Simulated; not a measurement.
Related calculations, starting from LiNbO3 (R3c).

Symmetry: R3c, No. 161, trigonal system. The conventional cell has a = 5.152 Å, b = 5.152 Å, c = 13.869 Å, α = 90.00°, β = 90.00°, γ = 120.00°. Li has 6 O at 2.07 to 2.24 Å nearest. Nb has 6 O at 1.88 to 2.13 Å nearest. Nearest to O lie 2 Nb at 1.88 to 2.13 Å and 2 Li at 2.07 to 2.24 Å. Farther neighbours and most contacts between anions are not listed.

```cif
data_structure
_symmetry_space_group_name_H-M 'P 1'
_symmetry_Int_Tables_number 1
_cell_length_a 5.4971
_cell_length_b 5.4971
_cell_length_c 5.4971
_cell_angle_alpha 55.883
_cell_angle_beta 55.883
_cell_angle_gamma 55.883
_cell_volume 106.25
loop_
_atom_site_label
_atom_site_type_symbol
_atom_site_fract_x
_atom_site_fract_y
_atom_site_fract_z
_atom_site_occupancy
Li1 Li 0.28150 0.28150 0.28150 1
Li2 Li 0.78150 0.78150 0.78150 1
Nb3 Nb 0.00006 0.00006 0.00006 1
Nb4 Nb 0.50006 0.50006 0.50006 1
O5 O 0.11231 0.35836 0.71959 1
O6 O 0.71959 0.11231 0.35836 1
O7 O 0.35836 0.71959 0.11231 1
O8 O 0.21959 0.85836 0.61231 1
O9 O 0.85836 0.61231 0.21959 1
O10 O 0.61231 0.21959 0.85836 1
```

The cell and positions come from the Crystallography Open Database and are kept as given unless a step says otherwise.

Gaps on one mesh (4×4×4 mesh, 443 empty bands, screening to 150 eV, PAW set soft_1 files) as the start is changed. Program: an electronic-structure code.

```csv
run,U (eV),start gap (eV),G0W0 gap (eV)
PBE,0,3.619,5.153
"PBE+U(Nb-d,4)",4,3.928,5.025
"PBE+U(Nb-d,6)",6,4.125,4.954
```

Q: Fit the last column against U by a straight line and predict the withheld run, PBE+U(Nb-d,2) (U = 2). How good is the prediction?

Least squares: the means are x = 3.333 and y = 5.044 eV; Σ(x − x̄)(y − ȳ) = -0.6168 and Σ(x − x̄)² = 18.67, so the slope is -0.03304.

G0W0: 5.154 −0.0330 x eV, with an r.m.s. residual of 0.002 eV. It predicts 5.088 eV; the run gave 5.092 eV, a miss of +0.004 eV, 2 % of the range of the series. The prediction is good.

The slopes are 0.083 (start) and -0.033 (G0W0) eV per unit.

Limits: not at the basis limit; no spin-orbit coupling.

Measured cost of this study's runs, whether or not they are used above (G0W0, LiNbO3, 10 atoms, k-mesh 4×4×4, cutoff 420 eV, 443 empty bands, screening cutoff 150 eV, contour deformation), all on 1 × NVIDIA H100 80GB HBM3 (shared by up to 6 runs) with 3 threads of AMD EPYC 7R13 (Zen 3), shared host:

| level | runs | wall time |
| --- | --- | --- |
| PBE | 1 | 25 s |
| PBE+U | 3 | 57 to 79 s each |

[Paths, hosts, dates, memory and timing lines, banners, echoed tables and standing remarks are left out of the program output.]

[Logs are printed without paths, hosts, clocks, repeated set-up lines and the standing remarks that a program may print on its own settings, such as how far it seeks lower states.]

[Runs of the session that timed out or met a known fault of the program may be left out.]

[Cells called generated may have been cut or substituted from an entry of the Crystallography Open Database or the Materials Project.]

[Hosts, paths, dates, database ids (printed as entryN), source tags and the programs' standing remarks are cut or masked in the printed files.]
